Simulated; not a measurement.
Computed results, one entry a study.

```xyz
2
Lattice="0.000 2.804 2.804 2.804 0.000 2.804 2.804 2.804 0.000" Properties=species:S:1:pos:R:3 pbc="T T T" subject="GeP (F-43m): from the cell to its phonons" method="DFT PBEsol, scalar-relativistic, plane waves, PAW; PAW set soft_1" program="unnamed code" settings_of_one_run="cutoff 420 eV, 12×12×12 k-mesh, 4×4×4 q-mesh, Methfessel-Paxton occupations, smearing width 0.2 eV, PAW set soft 1" cost="4 runs, 3.6 min in all on 4 threads of Arm Neoverse V2, shared host (the runs of this entry)" notes="The program’s warnings: vibrations at or below zero. Where the functional closes the gap at Γ, the partly filled states at that one point of a Γ-centred mesh soften the zone-centre modes by up to a few per cent. With no gap, or one that is small against the smearing, the frequencies hang on the k mesh and the smearing, most of all near Kohn anomalies. The phonon runs are without spin polarisation, although the cell has an odd electron count. The PAW files were made for PBE and serve the other functionals too. These are harmonic frequencies at zero temperature: anharmonic shifts, linewidths and thermal expansion are left out." space_group_after_relaxation_within_0p01_a="F-43m" volume_per_atom="22.1 Å³" electronic_character="no gap on this mesh" highest_optical_mode_at_the_zone_centre_no_lo_to_term="246 cm⁻¹" lowest_optical_zone_centre_mode="246 cm⁻¹" lowest_mode_on_the_q_mesh_acoustic_modes_at_gamma_apart="-121 cm⁻¹" highest_frequency_on_the_path_or_at_a_solved_wavevector="264 cm⁻¹" imaginary_modes_on_the_4x4x4_q_mesh="yes"
Ge    0.000    0.000    0.000
P     4.206    4.206    4.206
```

[Logs are printed without paths, hosts, clocks, repeated set-up lines and the standing remarks that a program may print on its own settings, such as how far it seeks lower states.]

[Hosts, paths, dates, database ids (printed as entryN), source tags and the programs' standing remarks are cut or masked in the printed files.]
